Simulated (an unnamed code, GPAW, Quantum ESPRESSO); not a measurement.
# Bands by layer and vacuum level of monolayer H-TaS2, part 5 of 8

How far below the vacuum do the levels of monolayer H-TaS2 lie, and where along the normal do they sit? The plain 1×1 cell leaves out the charge-density wave that the real sheet forms. Spin–orbit coupling is left out of the bands unless a step names it.

unnamed code, Quantum ESPRESSO 7.5 and GPAW 26.7.0; DFT, LDA, plane-wave PAW, default files, scalar-relativistic (the session's first sound run).

So far, work function, upper face (eV): step 3 (relaxing the atoms, LDA) 6.22; step 4 (bands by layer, LDA) 6.22; step 6 (Quantum ESPRESSO: planar potential) 6.23.

## (7) Projected DOS and spectra

Level of this step: DFT, LDA, plane waves, ultrasoft GBRV pseudopotentials, scalar-relativistic (Quantum ESPRESSO).

projwfc.x splits the states by atom and shell, which the spectra need, since each shell has its own cross section.

projwfc.in reads:

```
&projwfc
  prefix = 'pes'
  outdir = './tmp'
  filpdos = 'pes'
  ngauss = 0
  degauss = 0.01102
  DeltaE = 0.05
  Emin = -31.06
  Emax = 10.94
/
```

The run is started by

```
> OMP_NUM_THREADS=1 mpirun -n 8 projwfc.x -in projwfc.in > projwfc.out
```

What it wrote:

```text
[banner, memory and clock lines left out]
Program PROJWFC v.7.5 starts

          URL

     ./tmp/pes.save/

     IMPORTANT: XC functional enforced from input :
     Exchange-correlation= PZ
                           (   1   1   0   0   0   0   0)
     Any further DFT definition will be discarded
     Please, verify this is what you really want

     negative rho (up, down):  4.664E-02 4.664E-02

     Gaussian broadening (read from input): ngauss,degauss=   0    0.011020

     Calling projwave ....
     one sub-group per band group will be used

     linear algebra parallelized on   4 procs

  Problem Sizes
  natomwfc =           21
  nx       =           11
  nbnd     =           21
  nkstot   =           38
  npwx     =          646
  nkb      =           61

     Atomic states used for projection
     (read from pseudopotential files):

     state #   1: atom   1 (S  ), wfc  1 (l=0 m= 1)
     state #   2: atom   1 (S  ), wfc  2 (l=1 m= 1)
     state #   3: atom   1 (S  ), wfc  2 (l=1 m= 2)
     state #   4: atom   1 (S  ), wfc  2 (l=1 m= 3)
     state #   5: atom   2 (Ta ), wfc  1 (l=0 m= 1)
     state #   6: atom   2 (Ta ), wfc  2 (l=1 m= 1)
     state #   7: atom   2 (Ta ), wfc  2 (l=1 m= 2)
     state #   8: atom   2 (Ta ), wfc  2 (l=1 m= 3)
     state #   9: atom   2 (Ta ), wfc  3 (l=2 m= 1)
     state #  10: atom   2 (Ta ), wfc  3 (l=2 m= 2)
     state #  11: atom   2 (Ta ), wfc  3 (l=2 m= 3)
     state #  12: atom   2 (Ta ), wfc  3 (l=2 m= 4)
     state #  13: atom   2 (Ta ), wfc  3 (l=2 m= 5)
     state #  14: atom   2 (Ta ), wfc  4 (l=0 m= 1)
     state #  15: atom   2 (Ta ), wfc  5 (l=1 m= 1)
     state #  16: atom   2 (Ta ), wfc  5 (l=1 m= 2)
     state #  17: atom   2 (Ta ), wfc  5 (l=1 m= 3)
     state #  18: atom   3 (S  ), wfc  1 (l=0 m= 1)
     state #  19: atom   3 (S  ), wfc  2 (l=1 m= 1)
     state #  20: atom   3 (S  ), wfc  2 (l=1 m= 2)
     state #  21: atom   3 (S  ), wfc  2 (l=1 m= 3)

 k =   0.0000000000  0.0000000000  0.0000000000
==== e(   1) =   -68.97023 eV ====
     psi = 0.974*[#   5]+0.007*[#   2]+0.007*[#  19]+0.006*[#  14]+0.003*[#   9]
          +0.001*[#   1]+0.001*[#  18]
    |psi|^2 = 1.000
==== e(   2) =   -35.47843 eV ====
     psi = 0.978*[#   6]+0.008*[#  15]+0.004*[#   1]+0.004*[#  18]+0.003*[#   2]
          +0.003*[#  19]
    |psi|^2 = 1.000
==== e(   3) =   -35.35874 eV ====
     psi = 0.488*[#   7]+0.488*[#   8]+0.010*[#  16]+0.010*[#  17]
    |psi|^2 = 1.000
==== e(   4) =   -35.35874 eV ====
     psi = 0.488*[#   7]+0.488*[#   8]+0.010*[#  16]+0.010*[#  17]
    |psi|^2 = 1.000
==== e(   5) =   -15.09596 eV ====
     psi = 0.395*[#  14]+0.283*[#   1]+0.283*[#  18]+0.012*[#   5]+0.012*[#   2]
          +0.012*[#  19]
    |psi|^2 = 0.999
==== e(   6) =   -13.37104 eV ====
     psi = 0.368*[#  15]+0.306*[#  18]+0.306*[#   1]+0.017*[#   6]
    |psi|^2 = 0.998
==== e(   7) =    -6.60865 eV ====
     psi = 0.313*[#   9]+0.266*[#   2]+0.266*[#  19]+0.051*[#   1]+0.051*[#  18]
          +0.027*[#  14]+0.013*[#   5]
    |psi|^2 = 0.987
==== e(   8) =    -3.65435 eV ====
     psi = 0.275*[#  12]+0.275*[#  13]+0.109*[#   3]+0.109*[#   4]+0.108*[#  20]
          +0.108*[#  21]+0.003*[#  16]+0.003*[#  17]
    |psi|^2 = 0.991
==== e(   9) =    -3.65435 eV ====
     psi = 0.275*[#  12]+0.275*[#  13]+0.109*[#   3]+0.109*[#   4]+0.108*[#  20]
          +0.108*[#  21]+0.003*[#  16]+0.003*[#  17]
    |psi|^2 = 0.991
==== e(  10) =    -2.44712 eV ====
     psi = 0.201*[#  10]+0.201*[#  11]+0.147*[#  20]+0.147*[#  21]+0.146*[#   3]
          +0.146*[#   4]
    |psi|^2 = 0.989
==== e(  11) =    -2.44712 eV ====
     psi = 0.201*[#  10]+0.201*[#  11]+0.147*[#  20]+0.147*[#  21]+0.146*[#   3]
          +0.146*[#   4]
    |psi|^2 = 0.989
==== e(  12) =    -2.41586 eV ====
     psi = 0.483*[#  19]+0.483*[#   2]+0.020*[#  15]+0.005*[#   6]+0.002*[#   1]
          +0.002*[#  18]
    |psi|^2 = 0.994
==== e(  13) =     0.11230 eV ====
     psi = 0.610*[#   9]+0.156*[#   2]+0.156*[#  19]+0.009*[#   1]+0.009*[#  18]
          +0.002*[#  14]
    |psi|^2 = 0.943
==== e(  14) =     2.21387 eV ====
     psi = 0.278*[#  10]+0.278*[#  11]+0.099*[#  20]+0.099*[#  21]+0.099*[#   3]
          +0.099*[#   4]
    |psi|^2 = 0.952
==== e(  15) =     2.21387 eV ====
     psi = 0.278*[#  10]+0.278*[#  11]+0.099*[#  20]+0.099*[#  21]+0.099*[#   3]
          +0.099*[#   4]
    |psi|^2 = 0.952
==== e(  16) =     2.44689 eV ====
     psi = 0.211*[#  12]+0.211*[#  13]+0.133*[#   3]+0.133*[#   4]+0.133*[#  20]
          +0.133*[#  21]+0.012*[#  16]+0.012*[#  17]
    |psi|^2 = 0.979
[...]
psi = 0.211*[#  12]+0.211*[#  13]+0.133*[#   3]+0.133*[#   4]+0.133*[#  20]
          +0.133*[#  21]+0.012*[#  16]+0.012*[#  17]
[...]
psi = 0.501*[#  14]+0.133*[#   1]+0.133*[#  18]+0.045*[#   2]+0.045*[#  19]
          +0.005*[#   9]
[...]
psi = 0.014*[#   9]+0.005*[#  14]+0.002*[#   2]+0.002*[#  19]
[...]
psi = 0.114*[#  15]+0.031*[#   1]+0.031*[#  18]+0.002*[#   2]+0.002*[#  19]

[...]
psi = 0.025*[#   9]
[...]
k =   0.0000000000  0.0962250449  0.0000000000
[...]
+0.002*[#   9]+0.002*[#  14]
[...]
+0.003*[#  19]
[...]
psi = 0.488*[#   7]+0.488*[#   8]+0.010*[#  16]+0.010*[#  17]
[...]
+0.014*[#   5]+0.011*[#   2]+0.011*[#  19]+0.001*[#  12]+0.001*[#  13]

[...]
+0.006*[#  11]
[...]
+0.028*[#  14]+0.012*[#   5]+0.001*[#  12]+0.001*[#  13]
[...]
+0.109*[#  21]+0.023*[#  14]+0.007*[#   1]+0.007*[#  18]+0.002*[#  16]
          +0.002*[#  17]
[...]
+0.113*[#  21]+0.005*[#  16]+0.005*[#  17]
[...]
+0.087*[#  21]+0.086*[#   3]+0.086*[#   4]+0.028*[#  15]+0.001*[#   1]
          +0.001*[#  18]
[...]
+0.145*[#   4]
[...]
+0.070*[#  21]+0.040*[#  10]+0.040*[#  11]+0.005*[#   6]+0.002*[#  15]

[...]
+0.009*[#   1]+0.009*[#  18]+0.006*[#  16]+0.006*[#  17]+0.006*[#   3]
          +0.006*[#   4]+0.006*[#  20]+0.006*[#  21]+0.005*[#  14]
[...]
+0.078*[#   4]+0.020*[#   1]+0.020*[#  18]+0.012*[#  15]+0.004*[#   2]
          +0.004*[#  19]
[...]
+0.114*[#  21]+0.024*[#   9]+0.019*[#   2]+0.019*[#  19]+0.007*[#  14]
          +0.004*[#   1]+0.004*[#  18]+0.002*[#  16]+0.002*[#  17]
[...]
+0.126*[#   4]+0.011*[#  16]+0.011*[#  17]
[...]
+0.002*[#   1]+0.002*[#  18]+0.002*[#   9]
[...]
+0.002*[#  20]+0.002*[#  21]+0.002*[#   2]+0.002*[#  19]
[...]
+0.002*[#   4]+0.002*[#  20]+0.002*[#  21]
[...]
+0.003*[#   7]+0.003*[#   8]
[...]
+0.006*[#  18]+0.002*[#   6]
[...]
+0.007*[#   6]+0.005*[#  15]
[...]
+0.013*[#  16]+0.013*[#  17]+0.009*[#   1]+0.009*[#  18]
[...]
+0.084*[#  21]+0.005*[#  16]+0.005*[#  17]
[...]
+0.003*[#   1]+0.003*[#  18]+0.002*[#  16]+0.002*[#  17]
[...]
k =   0.0000000000  0.3849001795  0.0000000000
[...]
+0.001*[#  12]+0.001*[#  13]
[...]
+0.002*[#   1]+0.002*[#  18]
[...]
+0.004*[#  12]+0.004*[#  13]
[...]
+0.011*[#  18]+0.005*[#   6]
[...]
+0.008*[#  15]+0.005*[#   6]
[...]
+0.003*[#   1]+0.003*[#  18]
[...]
k =   0.0000000000  0.4811252243  0.0000000000
[...]
+0.001*[#   2]+0.001*[#  19]
[...]
+0.006*[#  17]+0.002*[#   1]+0.002*[#  18]+0.001*[#  14]
[...]
+0.003*[#  16]+0.003*[#  17]+0.002*[#   1]+0.002*[#  18]
[...]
+0.002*[#  20]+0.002*[#  21]+0.001*[#  10]+0.001*[#  11]
[...]
k =   0.0000000000 -0.5773502692  0.0000000000
[...]
k =   0.0833333333  0.1443375673  0.0000000000
[...]
+0.123*[#  21]+0.009*[#  16]+0.009*[#  17]+0.002*[#   9]
[...]
+0.076*[#  21]+0.013*[#  10]+0.013*[#  11]+0.006*[#   6]
[...]
+0.010*[#  18]+0.009*[#  16]+0.009*[#  17]+0.009*[#  14]
[...]
+0.016*[#  20]+0.016*[#  21]+0.001*[#  12]+0.001*[#  13]
[...]
+0.002*[#   4]+0.002*[#  20]+0.002*[#  21]+0.001*[#   9]
[...]
k =   0.0833333333  0.2405626122  0.0000000000
[...]
+0.010*[#  18]+0.009*[#  14]+0.009*[#  16]+0.009*[#  17]
[...]
k =   0.0833333333  0.3367876570  0.0000000000
[...]
k =   0.0833333333  0.4330127019  0.0000000000
[...]
k =   0.0833333333  0.5292377468  0.0000000000
[...]
k =   0.1666666667  0.2886751346  0.0000000000
[...]
k =   0.1666666667  0.3849001795  0.0000000000
[...]
k =   0.1666666667  0.4811252243  0.0000000000
[...]
k =   0.1666666667  0.5773502692  0.0000000000
[...]
k =   0.2500000000  0.4330127019  0.0000000000
[...]
k =   0.2500000000  0.5292377468  0.0000000000
[...]
+0.006*[#   4]+0.006*[#  20]+0.006*[#  21]+0.002*[#   9]
[...]
k =   0.3333333333  0.5773502692  0.0000000000
[...]
psi = 0.397*[#  18]+0.396*[#   1]+0.102*[#  10]+0.102*[#  11]
[...]
k =   0.0000000000  0.0000000000  0.0000000000
[...]
psi = 0.488*[#   7]+0.488*[#   8]+0.010*[#  16]+0.010*[#  17]
[...]
psi = 0.488*[#   7]+0.488*[#   8]+0.010*[#  16]+0.010*[#  17]
[...]
psi = 0.368*[#  15]+0.306*[#  18]+0.306*[#   1]+0.017*[#   6]
[...]
psi = 0.014*[#   9]+0.005*[#  14]+0.002*[#   2]+0.002*[#  19]
[...]
psi = 0.025*[#   9]
[...]
k =   0.0000000000  0.0962250449  0.0000000000
[...]
psi = 0.488*[#   7]+0.488*[#   8]+0.010*[#  16]+0.010*[#  17]
[...]
+0.028*[#  14]+0.012*[#   5]+0.001*[#  12]+0.001*[#  13]
[...]
+0.006*[#   4]+0.006*[#  20]+0.006*[#  21]+0.005*[#  14]
[...]
+0.004*[#   1]+0.004*[#  18]+0.002*[#  16]+0.002*[#  17]
[...]
k =   0.0000000000  0.1924500897  0.0000000000
[...]
+0.127*[#  21]+0.012*[#  16]+0.012*[#  17]
[...]
+0.010*[#   1]+0.010*[#  16]+0.010*[#  17]+0.010*[#  18]
[...]
+0.005*[#  18]+0.004*[#  14]
[...]
+0.110*[#   4]+0.009*[#  16]+0.009*[#  17]
[...]
+0.003*[#  21]
[...]
+0.004*[#   4]+0.004*[#  20]+0.004*[#  21]
[...]
+0.006*[#  19]+0.004*[#   1]+0.004*[#  18]
[...]
k =   0.0000000000  0.2886751346  0.0000000000
[...]
+0.002*[#   1]+0.002*[#  18]+0.002*[#   9]
[...]
+0.002*[#  20]+0.002*[#  21]+0.002*[#   2]+0.002*[#  19]
[...]
+0.002*[#   4]+0.002*[#  20]+0.002*[#  21]
[...]
+0.002*[#  21]
[...]
+0.003*[#   7]+0.003*[#   8]
[...]
+0.006*[#  18]+0.002*[#   6]
[...]
+0.141*[#  21]
[...]
+0.007*[#   6]+0.005*[#  15]
[...]
+0.013*[#  16]+0.013*[#  17]+0.009*[#   1]+0.009*[#  18]
[...]
+0.084*[#  21]+0.005*[#  16]+0.005*[#  17]
[...]
+0.003*[#   1]+0.003*[#  18]+0.002*[#  16]+0.002*[#  17]
[...]
+0.023*[#  21]
[...]
+0.107*[#  21]
[...]
+0.003*[#  21]
[...]
k =   0.0000000000  0.3849001795  0.0000000000
[...]
+0.001*[#  12]+0.001*[#  13]
[...]
+0.002*[#   1]+0.002*[#  18]
[...]
psi = 0.488*[#   7]+0.488*[#   8]+0.008*[#  16]+0.008*[#  17]+0.002*[#   3]
          +0.002*[#   4]+0.002*[#  20]+0.002*[#  21]
    |psi|^2 = 1.000
==== e(   5) =   -13.85911 eV ====
     psi = 0.289*[#   1]+0.289*[#  18]+0.119*[#  16]+0.119*[#  17]+0.085*[#  14]
[...]
+0.006*[#   7]+0.006*[#   8]+0.002*[#   3]+0.002*[#   4]+0.002*[#  20]
          +0.002*[#  21]
    |psi|^2 = 0.999
==== e(   6) =   -13.05279 eV ====
     psi = 0.363*[#  18]+0.363*[#   1]+0.114*[#  15]+0.075*[#  10]+0.075*[#  11]
          +0.005*[#   6]+0.001*[#   3]+0.001*[#   4]+0.001*[#  20]+0.001*[#  21]

    |psi|^2 = 0.999
==== e(   7) =    -6.24250 eV ====
     psi = 0.137*[#  12]+0.137*[#  13]+0.110*[#   3]+0.110*[#   4]+0.110*[#  20]
          +0.110*[#  21]+0.083*[#  14]+0.044*[#   2]+0.044*[#  19]+0.029*[#   9]
          +0.019*[#  16]+0.019*[#  17]+0.016*[#   1]+0.016*[#  18]+0.004*[#   5]

    |psi|^2 = 0.991
==== e(   8) =    -5.04601 eV ====
     psi = 0.262*[#   2]+0.262*[#  19]+0.144*[#   9]+0.055*[#   1]+0.055*[#  18]
          +0.042*[#  14]+0.028*[#   3]+0.028*[#   4]+0.028*[#  20]+0.028*[#  21]
          +0.016*[#  16]+0.016*[#  17]+0.005*[#   7]+0.005*[#   8]+0.005*[#   5]
          +0.004*[#  12]+0.004*[#  13]
    |psi|^2 = 0.989
==== e(   9) =    -4.84207 eV ====
     psi = 0.156*[#  20]+0.156*[#  21]+0.156*[#   3]+0.156*[#   4]+0.097*[#  10]
          +0.097*[#  11]+0.081*[#  15]+0.033*[#   2]+0.033*[#  19]+0.011*[#   1]
          +0.011*[#  18]+0.005*[#   6]
    |psi|^2 = 0.992
==== e(  10) =    -3.74052 eV ====
     psi = 0.218*[#  10]+0.218*[#  11]+0.140*[#   3]+0.140*[#   4]+0.139*[#  20]
          +0.139*[#  21]
    |psi|^2 = 0.993
==== e(  11) =    -2.64411 eV ====
     psi = 0.182*[#  20]+0.182*[#  21]+0.182*[#   3]+0.182*[#   4]+0.100*[#  12]
          +0.100*[#  13]+0.031*[#  16]+0.031*[#  17]+0.001*[#   7]+0.001*[#   8]

    |psi|^2 = 0.993
==== e(  12) =    -2.28099 eV ====
     psi = 0.372*[#  19]+0.372*[#   2]+0.038*[#   3]+0.038*[#   4]+0.038
```

This step gave:

```yaml
share_of_occupied_states_in_no_projected_shell: 0.0071 of the occupied states in the window
```

[end of part 5 of 8]

[Logs are printed without paths, hosts, clocks, repeated set-up lines and the standing remarks that a program may print on its own settings, such as how far it seeks lower states.]

[Hosts, paths, dates, database ids (printed as entryN), source tags and the programs' standing remarks are cut or masked in the printed files.]

[Maps of the electrostatic potential energy from the unnamed code leave out the sawtooth potential of an applied field or a dipole correction, so their vacuum need not be flat; work functions include it.]
